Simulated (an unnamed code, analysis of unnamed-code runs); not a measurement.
# Migration in Li9S3N (Pm-3m): V_Li hop (2.7 Å), charge −1, part 2 of 2

Wanted: path and barrier of a jump of Li in Li9S3N (Pm-3m) at charge −1. The case: V_Li hop (2.7 Å), in a cell of 208 host atoms with 1 Li taken out.

unnamed code; plane-wave PAW DFT, PBEsol; relaxation of all atoms of a defect supercell at fixed charge in a uniform background.

So far: The starting structure; Relaxation of the start point, charge −1.

## 2. Relaxation of the start point, charge −1 (continued)

Step by step:

```tsv
step	energy less that of the first step (eV)	largest force component (eV/Å)
1	0.0000	1.0240
2	-1.0738	0.5037
3	-1.3898	0.1171
4	-1.4560	0.0847
5	-1.4874	0.0763
6	-1.5210	0.0911
7	-1.5575	0.1051
8	-1.5982	0.1141
9	-1.6452	0.1115
10	-1.6999	0.1184
11	-1.7715	0.1347
12	-1.8303	0.0987
13	-1.8952	0.0759
14	-1.9316	0.0084
15	-1.9316	0.0084
16	-1.9318	0.0065
```

The atoms that moved most (Å, from the sites as typed, ahead of the random displacement, the mean shift of all atoms taken out):

```tsv
atom	dx	dy	dz	length
Li13	1.464	1.464	1.464	2.536
Li118	0.072	-0.083	-0.083	0.138
Li37	-0.083	-0.083	0.072	0.137
Li53	-0.083	0.072	-0.083	0.137
Li7	0.068	-0.084	0.068	0.128
Li8	-0.084	0.068	0.068	0.128
Li17	0.068	0.068	-0.084	0.128
Li4	0.070	0.070	0.070	0.121
```

Neighbours of Li13 at the end:

```tsv
atom	distance (Å)
N206	2.170
Li166	2.417
Li93	2.417
Li130	2.417
S174	2.480
S152	2.480
S99	2.480
Li53	2.935
Li118	2.936
Li37	2.936
```

Numbers from this step:

* free energy: -77775.1829 eV
* r.m.s. move of the farther half of the atoms: 0.005209 Å
* largest move from the ideal geometry of this structure, a common shift of the far atoms taken out: 2.549 Å

The relaxation gained 1.932 eV and ended with a largest force component of 0.0065 eV/Å.

## 3. Relaxation of the end point, charge −1

The end point is relaxed in the same cell and settings, so that the two energies compare. Atoms more than 3.2 Å from the middle of the hop start where the first relaxation left them, the nearer ones on or close to their ideal places, with small random displacements.

qm1_c208k1s.end/input.yaml

```yaml
crystal:
  lattice:
    - [0.0, 10.90945599, 10.90945599]
    - [10.90945599, 0.0, 10.90945599]
    - [10.90945599, 10.90945599, 0.0]
  atoms:
    - { symbol: Li, position: [0.0542681, 0.33735551, 0.05426421] }
    - { symbol: Li, position: [0.30441148, 0.08727177, 0.30441412] }
    - { symbol: Li, position: [0.0542332, 0.05422679, 0.05422685] }
    - { symbol: Li, position: [0.30776513, 0.30777288, 0.3077739] }
    - { symbol: Li, position: [0.19590926, 0.19591213, 0.19590475] }
    - { symbol: Li, position: [0.19704905, 0.4113664, 0.19704294] }
    - { symbol: Li, position: [0.44224852, 0.17316688, 0.44223074] }
    - { symbol: Li, position: [0.1731625, 0.44223093, 0.44223743] }
    - { symbol: Li, position: [0.4113591, 0.19703831, 0.19704963] }
    - { symbol: Li, position: [0.05426663, 0.05427099, 0.33735185] }
    - { symbol: Li, position: [0.30441581, 0.30441648, 0.0872779] }
    - { symbol: Li, position: [0.12498845, 0.1249868, 0.12497644] }
    - { symbol: Li, position: [0.445785, 0.445785, 0.445785] }
    - { symbol: Li, position: [0.08728612, 0.30440315, 0.30442054] }
    - { symbol: Li, position: [0.33736166, 0.05426013, 0.05426284] }
    - { symbol: Li, position: [0.19704563, 0.19703311, 0.41136833] }
    - { symbol: Li, position: [0.44224412, 0.44223762, 0.17316196] }
    - { symbol: S, position: [0.00018828, 0.00020669, 0.24980924] }
    - { symbol: S, position: [0.24981493, 0.24980463, 0.00016618] }
    - { symbol: S, position: [0.00016443, 0.24982042, 0.24980396] }
    - { symbol: S, position: [0.24982912, 0.00019484, 0.00017878] }
    - { symbol: S, position: [0.00016927, 0.24983267, 0.0001862] }
    - { symbol: S, position: [0.24979046, 0.00018902, 0.24979489] }
    - { symbol: "N", position: [-3.61e-06, 3.87e-06, 1.222e-05] }
    - { symbol: "N", position: [0.2501926, 0.25017057, 0.2501665] }
    - { symbol: Li, position: [0.05557186, 0.33866304, 0.55294579] }
    - { symbol: Li, position: [0.30444793, 0.08726705, 0.80405454] }
    - { symbol: Li, position: [0.05464353, 0.05462793, 0.55415881] }
    - { symbol: Li, position: [0.30435174, 0.30433665, 0.80404269] }
    - { symbol: Li, position: [0.19711775, 0.19709243, 0.69448332] }
    - { symbol: Li, position: [0.44563682, 0.44562627, 0.94596226] }
    - { symbol: Li, position: [0.19702343, 0.41135006, 0.69443924] }
    - { symbol: Li, position: [0.44590041, 0.16277089, 0.94560769] }
    - { symbol: Li, position: [0.16277409, 0.44588854, 0.94562314] }
    - { symbol: Li, position: [0.41136149, 0.19700958, 0.69444088] }
    - { symbol: Li, position: [0.0546826, 0.05467053, 0.83659952] }
    - { symbol: Li, position: [0.30424068, 0.30424068, 0.58727795] }
    - { symbol: Li, position: [0.12779166, 0.12775902, 0.62225778] }
    - { symbol: Li, position: [0.37500761, 0.37497954, 0.87505695] }
    - { symbol: Li, position: [0.08728191, 0.30443049, 0.80405747] }
    - { symbol: Li, position: [0.33866006, 0.05556548, 0.55295576] }
    - { symbol: Li, position: [0.19585175, 0.19585458, 0.91224669] }
    - { symbol: Li, position: [0.44550747, 0.44550594, 0.66274633] }
    - { symbol: S, position: [-7.198e-05, -7.777e-05, 0.75009014] }
    - { symbol: S, position: [0.24587445, 0.24586105, 0.5041598] }
    - { symbol: S, position: [-0.00048306, 0.25032421, 0.75050615] }
    - { symbol: S, position: [0.25030241, -0.00051591, 0.49970546] }
    - { symbol: S, position: [-0.00050436, 0.2502819, 0.49972339] }
    - { symbol: S, position: [0.25033245, -0.00050312, 0.75052378] }
    - { symbol: "N", position: [6.9e-07, -5.06e-06, 0.49999809] }
    - { symbol: "N", position: [0.25019186, 0.250177, 0.74951647] }
    - { symbol: Li, position: [0.05468951, 0.83658557, 0.05467884] }
    - { symbol: Li, position: [0.30424068, 0.58727795, 0.30424068] }
    - { symbol: Li, position: [0.05462451, 0.55418163, 0.05462812] }
    - { symbol: Li, position: [0.3043512, 0.80404797, 0.30434789] }
    - { symbol: Li, position: [0.19709935, 0.69450312, 0.19709116] }
    - { symbol: Li, position: [0.4456351, 0.94596131, 0.44564464] }
    - { symbol: Li, position: [0.1958566, 0.91223986, 0.19585151] }
    - { symbol: Li, position: [0.4455026, 0.66275545, 0.44550298] }
    - { symbol: Li, position: [0.16278698, 0.94561237, 0.44588152] }
    - { symbol: Li, position: [0.41135921, 0.69445395, 0.19701549] }
    - { symbol: Li, position: [0.05556885, 0.55294101, 0.33866439] }
    - { symbol: Li, position: [0.30444522, 0.80406033, 0.08726664] }
    - { symbol: Li, position: [0.12777913, 0.62226727, 0.12776039] }
    - { symbol: Li, position: [0.37497542, 0.87503569, 0.37498917] }
    - { symbol: Li, position: [0.08725991, 0.80406697, 0.3044454] }
    - { symbol: Li, position: [0.33866271, 0.552946, 0.05556252] }
    - { symbol: Li, position: [0.19700934, 0.6944569, 0.41136013] }
    - { symbol: Li, position: [0.44588912, 0.9456014, 0.16277953] }
    - { symbol: S, position: [-0.00052094, 0.49969452, 0.25030558] }
    - { symbol: S, position: [0.2503394, 0.75051094, -0.0005047] }
    - { symbol: S, position: [-0.000505, 0.7505105, 0.2503283] }
    - { symbol: S, position: [0.25029759, 0.49970507, -0.00051628] }
    - { symbol: S, position: [-9.654e-05, 0.75011113, -7.286e-05] }
    - { symbol: S, position: [0.24587409, 0.50417317, 0.24586593] }
    - { symbol: "N", position: [-7.3e-06, 0.50001582, -1.01e-05] }
    - { symbol: "N", position: [0.25018137, 0.74952887, 0.25018373] }
    - { symbol: Li, position: [0.05460934, 0.83663152, 0.55419813] }
    - { symbol: Li, position: [0.30408795, 0.58719646, 0.80443228] }
    - { symbol: Li, position: [0.05540052, 0.55296022, 0.55296369] }
    - { symbol: Li, position: [0.30406395, 0.80435755, 0.80436561] }
    - { symbol: Li, position: [0.19578234, 0.69538949, 0.69539349] }
    - { symbol: Li, position: [0.44592784, 0.94559308, 0.94560856] }
    - { symbol: Li, position: [0.19579476, 0.91339839, 0.69533316] }
    - { symbol: Li, position: [0.44558239, 0.66273224, 0.94587648] }
    - { symbol: Li, position: [0.16282702, 0.94556673, 0.94558755] }
    - { symbol: Li, position: [0.41265278, 0.69571159, 0.69570119] }
    - { symbol: Li, position: [0.05459797, 0.55421853, 0.83663632] }
    - { symbol: Li, position: [0.30408792, 0.80443036, 0.58719083] }
    - { symbol: Li, position: [0.12757317, 0.62230669, 0.62229233] }
    - { symbol: Li, position: [0.37505315, 0.87494271, 0.87496835] }
    - { symbol: Li, position: [0.0875167, 0.80421123, 0.8042164] }
    - { symbol: Li, position: [0.33849593, 0.55311342, 0.55310084] }
    - { symbol: Li, position: [0.19578007, 0.69533291, 0.91341468] }
    - { symbol: Li, position: [0.44558482, 0.94588306, 0.66272783] }
    - { symbol: S, position: [-0.00051667, 0.49964168, 0.75049415] }
    - { symbol: S, position: [0.25021368, 0.75056664, 0.49970715] }
    - { symbol: S, position: [-0.00015963, 0.75010643, 0.75008933] }
    - { symbol: S, position: [0.25, 0.5, 0.5] }
    - { symbol: S, position: [-0.00052788, 0.75047554, 0.49967036] }
    - { symbol: S, position: [0.25021599, 0.49968214, 0.75058893] }
    - { symbol: "N", position: [0.00042719, 0.49982928, 0.4998379] }
    - { symbol: "N", position: [0.24992882, 0.75002035, 0.75001492] }
    - { symbol: Li, position: [0.55295872, 0.338659, 0.05555883] }
    - { symbol: Li, position: [0.80405291, 0.08726388, 0.30444072] }
    - { symbol: Li, position: [0.55418066, 0.05461678, 0.05462855] }
    - { symbol: Li, position: [0.80402984, 0.30434259, 0.30435509] }
    - { symbol: Li, position: [0.69447889, 0.19709216, 0.19710898] }
    - { symbol: Li, position: [0.94595577, 0.44563018, 0.44564716] }
    - { symbol: Li, position: [0.69444011, 0.41134944, 0.19702139] }
    - { symbol: Li, position: [0.9456106, 0.16278563, 0.44588648] }
    - { symbol: Li, position: [0.66274417, 0.44550338, 0.44551474] }
    - { symbol: Li, position: [0.91222931, 0.19586128, 0.19585941] }
    - { symbol: Li, position: [0.55295834, 0.05556614, 0.33865366] }
    - { symbol: Li, position: [0.80404472, 0.3044382, 0.08727409] }
    - { symbol: Li, position: [0.62227165, 0.12775731, 0.12777926] }
    - { symbol: Li, position: [0.87502017, 0.37498398, 0.3750173] }
    - { symbol: Li, position: [0.58727795, 0.30424068, 0.30424068] }
    - { symbol: Li, position: [0.83659898, 0.05467113, 0.05468332] }
    - { symbol: Li, position: [0.69443083, 0.19701292, 0.41135872] }
    - { symbol: Li, position: [0.94559618, 0.44589982, 0.16277997] }
    - { symbol: S, position: [0.4997044, -0.00053141, 0.25030554] }
    - { symbol: S, position: [0.75051938, 0.2503108, -0.00049193] }
    - { symbol: S, position: [0.50415348, 0.24586702, 0.24586121] }
    - { symbol: S, position: [0.75010691, -9.574e-05, -6.343e-05] }
    - { symbol: S, position: [0.4997119, 0.25027995, -0.00049297] }
    - { symbol: S, position: [0.75053256, -0.0005229, 0.25032893] }
    - { symbol: "N", position: [0.50002435, -2.446e-05, -1.2e-05] }
    - { symbol: "N", position: [0.7495104, 0.25017955, 0.25019063] }
    - { symbol: Li, position: [0.55309345, 0.33851187, 0.55310587] }
    - { symbol: Li, position: [0.80420845, 0.08750895, 0.80422294] }
    - { symbol: Li, position: [0.55296271, 0.05540952, 0.55296393] }
    - { symbol: Li, position: [0.80435685, 0.3040674, 0.80436735] }
    - { symbol: Li, position: [0.69538709, 0.19578483, 0.69539358] }
    - { symbol: Li, position: [0.94560281, 0.44592589, 0.94561179] }
    - { symbol: Li, position: [0.69570247, 0.41265118, 0.69570454] }
    - { symbol: Li, position: [0.945579, 0.16281844, 0.94557542] }
    - { symbol: Li, position: [0.66273843, 0.44557412, 0.94587275] }
    - { symbol: Li, position: [0.91339505, 0.19578756, 0.69534337] }
    - { symbol: Li, position: [0.5542178, 0.05459811, 0.8366206] }
    - { symbol: Li, position: [0.8044273, 0.30409454, 0.58718646] }
    - { symbol: Li, position: [0.62228558, 0.12756898, 0.6223005] }
    - { symbol: Li, position: [0.87493273, 0.37504527, 0.87496185] }
    - { symbol: Li, position: [0.58718594, 0.30408596, 0.80443778] }
    - { symbol: Li, position: [0.83662631, 0.05460635, 0.55420569] }
    - { symbol: Li, position: [0.69533897, 0.19577951, 0.91340542] }
    - { symbol: Li, position: [0.94587514, 0.44558435, 0.66272746] }
    - { symbol: S, position: [0.49964909, -0.00053042, 0.75049448] }
    - { symbol: S, position: [0.75056989, 0.25020951, 0.49969504] }
    - { symbol: S, position: [0.49968549, 0.25022398, 0.7505697] }
    - { symbol: S, position: [0.75050379, -0.00053605, 0.49964801] }
    - { symbol: S, position: [0.5, 0.25, 0.5] }
    - { symbol: S, position: [0.75009789, -0.00014931, 0.75008542] }
    - { symbol: "N", position: [0.49982265, 0.00042733, 0.49983609] }
    - { symbol: "N", position: [0.75001455, 0.24994204, 0.75001029] }
    - { symbol: Li, position: [0.55422006, 0.83661395, 0.05460261] }
    - { symbol: Li, position: [0.80442237, 0.58719418, 0.30408516] }
    - { symbol: Li, position: [0.55297168, 0.55295425, 0.05539798] }
    - { symbol: Li, position: [0.80436355, 0.80435207, 0.30406494] }
    - { symbol: Li, position: [0.69539276, 0.69538041, 0.19577692] }
    - { symbol: Li, position: [0.94561698, 0.94560057, 0.44591313] }
    - { symbol: Li, position: [0.69533483, 0.91339558, 0.19579254] }
    - { symbol: Li, position: [0.9458795, 0.66273016, 0.44557939] }
    - { symbol: Li, position: [0.66272172, 0.94588597, 0.44558393] }
    - { symbol: Li, position: [0.91339615, 0.69533035, 0.19578975] }
    - { symbol: Li, position: [0.55309433, 0.55310767, 0.33851073] }
    - { symbol: Li, position: [0.80420794, 0.8042018, 0.08752045] }
    - { symbol: Li, position: [0.62230459, 0.62230669, 0.1275651] }
    - { symbol: Li, position: [0.87497818, 0.8749595, 0.3750307] }
    - { symbol: Li, position: [0.58719466, 0.80441661, 0.30409016] }
    - { symbol: Li, position: [0.83661343, 0.55422381, 0.05461454] }
    - { symbol: Li, position: [0.69570131, 0.69569994, 0.4126582] }
    - { symbol: Li, position: [0.94558865, 0.94557013, 0.16282369] }
    - { symbol: S, position: [0.5, 0.5, 0.25] }
    - { symbol: S, position: [0.75010816, 0.75010533, -0.00016939] }
    - { symbol: S, position: [0.49970475, 0.75056529, 0.25022206] }
    - { symbol: S, position: [0.75049637, 0.49965023, -0.00052549] }
    - { symbol: S, position: [0.49966369, 0.75047867, -0.00052334] }
    - { symbol: S, position: [0.75056904, 0.4996784, 0.25023764] }
    - { symbol: "N", position: [0.49983331, 0.49983667, 0.00041231] }
    - { symbol: "N", position: [0.75001425, 0.75000574, 0.24994296] }
    - { symbol: Li, position: [0.55412258, 0.83770581, 0.55413021] }
    - { symbol: Li, position: [0.80437276, 0.58713014, 0.80438158] }
    - { symbol: Li, position: [0.55405613, 0.55407123, 0.55405722] }
    - { symbol: Li, position: [0.80410884, 0.80412512, 0.80411524] }
    - { symbol: Li, position: [0.69570805, 0.69572632, 0.69571637] }
    - { symbol: Li, position: [0.94584956, 0.9458541, 0.94584558] }
    - { symbol: Li, position: [0.69529839, 0.91334007, 0.69530713] }
    - { symbol: Li, position: [0.94581029, 0.6624655, 0.94581389] }
    - { symbol: Li, position: [0.66246618, 0.94581266, 0.94580957] }
    - { symbol: Li, position: [0.91334082, 0.69530254, 0.69530755] }
    - { symbol: Li, position: [0.55412403, 0.55411903, 0.83770853] }
    - { symbol: Li, position: [0.80437583, 0.80437685, 0.58714177] }
    - { symbol: Li, position: [0.62493014, 0.6249545, 0.62492347] }
    - { symbol: Li, position: [0.87499192, 0.87501136, 0.87500296] }
    - { symbol: Li, position: [0.58712998, 0.80438031, 0.80438253] }
    - { symbol: Li, position: [0.83770618, 0.55412219, 0.55411844] }
    - { symbol: Li, position: [0.69530263, 0.69530494, 0.91334658] }
    - { symbol: Li, position: [0.94581212, 0.94581774, 0.66245325] }
    - { symbol: S, position: [0.50011347, 0.50012671, 0.74980509] }
    - { symbol: S, position: [0.74978012, 0.74977551, 0.50015966] }
    - { symbol: S, position: [0.5001686, 0.74976478, 0.74977072] }
    - { symbol: S, position: [0.74980748, 0.50012207, 0.50011292] }
    - { symbol: S, position: [0.50010702, 0.74983133, 0.50010437] }
    - { symbol: S, position: [0.74975715, 0.50019026, 0.74974095] }
    - { symbol: "N", position: [0.49982704, 0.499839, 0.49985914] }
    - { symbol: "N", position: [0.74994896, 0.74995833, 0.74995823] }
total_charge: -1
basis:
  ecutwfc: 420
  xc_grid: 2
hamiltonian:
  xc: pbesol
kpoints:
  mp_grid: { grid: [1, 1, 1], shift: [0.25, 0.25, 0.25] }
scf:
  occupations: { method: fixed }
  max_iter: 150
output:
  forces: true
relax:
  f_tol: 0.02
  max_steps: 70
  random_displacement: { amplitude: 0.01, seed: 6397 }
```

Run with:

```
$ dft run input.yaml --threads 32 --pin off --max-ram 84787MiB --backend cuda --events-out ev --progress --plain --runs-dir out --max-vram 78GiB
```

Numbers of over 12 decimals in the logs are rounded to 6 here.

The log of the run:

```text
[...]
Crystal: 207 atoms, lattice volume = 2596.805 Å³
Basis set: ecut = 420 eV, 50701 PW (Γ), exchange–correlation on 216×216×216 points (8 copies of the dense FFT grid, shifted against one another)
Bands: 606, of which v1, the nominal top of the filled ones, is band 399 counted from 1 (398 counted from 0)
Symmetry: 1 space group operations
k-points: 1
[...]
SCF iter   1: F=—  HF=-77775.385767 eV  |F-HF|=—  |Δ(HF+E_count)|=         —  Δρ=6.31e-3  dr2=1.26e0  ethr=1.77e-3  ⟨swp⟩=5.0  Hψ=1805  notcnv=0  defer=205
[...]
SCF iter   4: F=—  HF=-77774.922407 eV  |F-HF|=—  |Δ(HF+E_count)|=   9.05e-3  Δρ=3.06e-4  dr2=2.45e-3  ethr=5.64e-6  ⟨swp⟩=2.0  Hψ=612  notcnv=0  defer=123
[...]
SCF iter   7: F=-77774.924668 eV  HF=-77774.924666 eV  |F-HF|=1.89e-6  |Δ(HF+E_count)|=   2.04e-5  Δρ=1.13e-5  dr2=3.56e-6  ethr=1.25e-9  ⟨swp⟩=2.0  Hψ=1396  notcnv=0
[...]
- { symbol: Li, position: [0.695278, 0.913512, 0.195700] }
    - { symbol: Li, position: [0.945906, 0.662834, 0.445449] }
[...]
- { symbol: S, position: [0.504095, 0.504064, 0.245869] }
    - { symbol: S, position: [0.750102, 0.750080, -0.000189] }
    - { symbol: S, position: [0.499690, 0.750455, 0.250252] }
    - { symbol: S, position: [0.750493, 0.499648, -0.000573] }
    - { symbol: S, position: [0.499660, 0.750448, -0.000551] }
[...]
- { symbol: N, position: [0.499907, 0.499884, 0.000270] }
    - { symbol: N, position: [0.750027, 0.750041, 0.249884] }
[...]
- { symbol: Li, position: [0.587148, 0.804487, 0.804355] }
    - { symbol: Li, position: [0.837779, 0.554209, 0.553978] }
    - { symbol: Li, position: [0.695272, 0.695282, 0.913314] }
    - { symbol: Li, position: [0.945850, 0.945754, 0.662348] }
[...]
- { symbol: S, position: [0.500169, 0.749854, 0.749715] }
    - { symbol: S, position: [0.749864, 0.500162, 0.500035] }
    - { symbol: S, position: [0.500164, 0.749872, 0.500040] }
    - { symbol: S, position: [0.749851, 0.500181, 0.749680] }
    - { symbol: N, position: [0.499870, 0.499861, 0.499743] }
    - { symbol: N, position: [0.749992, 0.750000, 0.749909] }
[key lines of the parts left out:]
SCF converged after 3 iterations
```

Wall time 4.3 s (1 × NVIDIA GB200 with 32 threads of Arm Neoverse V2, shared host); peak memory 1.4 GiB; 15 s of CPU time.

Relaxation path:

```tsv
step	energy less that of the first step (eV)	largest force component (eV/Å)
1	0.0000	0.6105
2	-0.2117	0.1664
3	-0.2573	0.0159
4	-0.2573	0.0158
```

The atoms that moved most (Å, from the sites as typed, ahead of the random displacement):

```tsv
atom	dx	dy	dz	length
Li13	-0.080	-0.079	-0.079	0.138
Li53	-0.077	0.080	-0.076	0.135
Li118	0.080	-0.076	-0.076	0.134
Li37	-0.076	-0.076	0.079	0.134
S174	0.000	0.001	0.089	0.089
S152	0.001	0.088	0.000	0.088
S99	0.088	0.001	0.000	0.088
Li7	0.008	-0.003	0.007	0.011
```

Neighbours of Li13 at the end:

```tsv
atom	distance (Å)
N206	2.181
Li130	2.418
Li166	2.418
Li93	2.418
S152	2.472
S99	2.473
S174	2.473
Li118	2.929
Li53	2.929
Li37	2.930
```

This step gave:

```yaml
free_energy: -77775.1819 eV
r_m_s_move_of_the_farther_half_of_the_atoms: 0.005470 Å
largest_move_from_the_ideal_geometry_of_this_structure_a_common_shift_of_the_far_atoms_taken_out: 0.1412 Å
```

The relaxation gained 0.257 eV and ended with a largest force component of 0.016 eV/Å. The end lies within 1 meV of the start.

## 4. No path, charge −1

Analysis of the runs above: comparison of two relaxed ends, PBEsol.

It gives:

```yaml
outcome: both ends relax to one structure
largest_difference: 0.01152 Å
energy_difference: 9.21e-4 eV
```

## 5. Results

| Quantity | Value |
| --- | --- |
| outcome | both ends relax to one structure |

What this shows: Start and end relaxed into one structure, so no band was run. The largest move in the relaxations was 2.5 Å. This doesn't show that a second stable place is lacking: the end was set up from the relaxed start, and an atom can slide across on the way. Limits: one k-point off the zone centre stands for the whole zone.

[Logs are printed without paths, hosts, clocks, repeated set-up lines and the standing remarks that a program may print on its own settings, such as how far it seeks lower states.]

[Hosts, paths, dates, database ids (printed as entryN), source tags and the programs' standing remarks are cut or masked in the printed files.]
